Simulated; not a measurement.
**EuAsPt: parallel and opposed starts**

Does EuAsPt prefer parallel or opposed moments?

Main program and level: unnamed code; PBEsol with U = 6 eV on Eu f; plane-wave spin-polarised DFT, collinear, default PAW files, self-consistent single point.

**What experiment says.**

“Complex magnetic phase diagram in noncentrosymmetric EuPtAs” (2021, arxiv:2111.03879) reports for EuPtAs, tetragonal LaPtSi-type, by isothermal magnetisation (Pb-flux-grown single crystal, field-polarised state, 2 K): moment (saturated moment per Eu, field along c above 8.2 T) 7 μB [Field-polarised saturation moment along c, not the zero-field ordered moment of the …].

### Step 1. The structure

Symmetry: I4_1md, No. 109, tetragonal system. Conventional cell: a = 4.232 Å, b = 4.232 Å, c = 14.946 Å, α = 90.00°, β = 90.00°, γ = 90.00°. Nearest to Eu lie 6 As at 3.23 to 3.28 Å and 6 Pt at 3.24 to 3.27 Å. Nearest to As lie 3 Pt at 2.46 to 2.47 Å and 6 Eu at 3.23 to 3.28 Å. Pt has 3 As at 2.46 to 2.47 Å and 6 Eu at 3.24 to 3.27 Å nearest. Farther neighbours are not listed.

### Step 2. Start 1: ferro ++

The first start has every moment pointing the same way.

Contents of input.yaml:

```yaml
crystal:
  lattice:
    - [-2.1158131556, 2.1158131556, 7.4732050028]
    - [2.1158131556, -2.1158131556, 7.4732050028]
    - [2.1158131556, 2.1158131556, -7.4732050028]
  atoms:
    - { symbol: Eu, position: [0.74953758, 0.74953758, 0.0], spin: 7.0 }
    - { symbol: Eu, position: [0.49953758, 0.99953758, 0.5], spin: 7.0 }
    - { symbol: As, position: [0.33150603, 0.33150603, 0.0] }
    - { symbol: As, position: [0.08150603, 0.58150603, 0.5] }
    - { symbol: Pt, position: [0.91603045, 0.41603045, 0.5] }
    - { symbol: Pt, position: [0.16603045, 0.16603045, 0.0] }
magnetization:
  spin_polarized: true
kpoints:
  mp_grid: { grid: [12, 12, 12] }
hamiltonian:
  xc: pbesol
  hubbard: { sites: [{ species: Eu, l: f, u_eff: 6.0 }] }
scf:
  occupations: { method: fermi_dirac, width: 0.1 }
  lower_state_search: "off"
checkpoint:
  write: ground.run
  compress: false
  write_wavefunctions: false
  write_every: 100000
```

Started as:

```
$ dft run input.yaml --threads 4 --pin off --max-ram 8192MiB --backend cpu --events-out ev --progress --plain --runs-dir out
```

Planned after this: start 2: antiferro q=(0,1/2,0) +−+−; order 3, typed as antiferro q=(0,0,1/2) +−+−; order 4, typed as antiferro +−; run 5 (antiferro q=(0,1/2,0) +−−+); run 6 (antiferro q=(1/2,1/2,1/2) +−+−); energies of the orders. Settings of the main run: cutoff 420 eV, 12×12×12 k-mesh, Fermi-Dirac occupations, smearing width 0.1 eV, search for lower states off, start orbitals atoms.

Before running: what should come out for the largest site moment in that state?

The site moments add up to 13.65 μB, near the cell's 13.97 μB; the rest lies between the atoms. Of the runs that finished, the ferromagnetic state from the start «ferro ++» lies lowest, with moments up to 6.89 μB, 0.15 meV a magnetic atom below the next, an antiferromagnetic state. The two lowest states lie so close that the mesh, the functional or spin–orbit coupling could swap them.

```
lowest state found                : ferromagnetic (started as ferro ++)
largest site moment in that state : 6.89 μB
net moment a cell in that state   : 14.0 μB
next state                        : antiferromagnetic, 0.151 meV a magnetic atom higher
```

The moments on Eu change by no more than 1 % between the orders, so they keep their size. Not in the ranking, since the run did not finish: «antiferro q=(0,1/2,0) +−+−», «antiferro q=(0,0,1/2) +−+−», «antiferro q=(0,1/2,0) +−−+» and «antiferro q=(1/2,1/2,1/2) +−+−». These are free energies at a smearing of 0.1 eV; extrapolated to zero width the step to the next state is 0.0842 meV a magnetic atom.

Calculation against experiment:

| quantity | measured | PBEsol with U = 6 eV on Eu f |
| --- | --- | --- |
| moment (net of the parallel state, a Eu) (μB) | 7 | 6.99 (-0.2 %) |

Measured values from arxiv:2111.03879 (2021).

How well it matches: The moment is off by -0.2 %. No cell relaxation is part of this session.

Measured cost of this study's runs, whether or not they are used above (PBEsol+U, spin-polarised, EuAsPt), all on 4 threads of Arm Neoverse N1, shared host:

| run | atoms | k-mesh | cutoff | runs | wall time |
| --- | --- | --- | --- | --- | --- |
| SCF | 6 | 12×12×12 | 420 eV | 2 | 3.9 to 7.5 min each |
| SCF (ended with an error) | 12 | 12×6×12 | – | 2 | 0.94 to 20 s each |
| SCF (ended with an error) | 12 | 12×12×6 | – | 1 | 21 s |
| SCF (stopped at its time limit) | 12 | 6×12×12 | 420 eV | 1 | 8.9 min |

[Logs and program files are shortened in this print: banners, set-up blocks, solver, clock and traceback lines can be left out without a mark of their own.]

[Logs are printed without paths, hosts, clocks, repeated set-up lines and the standing remarks that a program may print on its own settings, such as how far it seeks lower states.]

[Hosts, paths, dates, database ids (printed as entryN), source tags and the programs' standing remarks are cut or masked in the printed files.]

[Where a cell is said to come from a database of computed structures, the database is the Materials Project.]
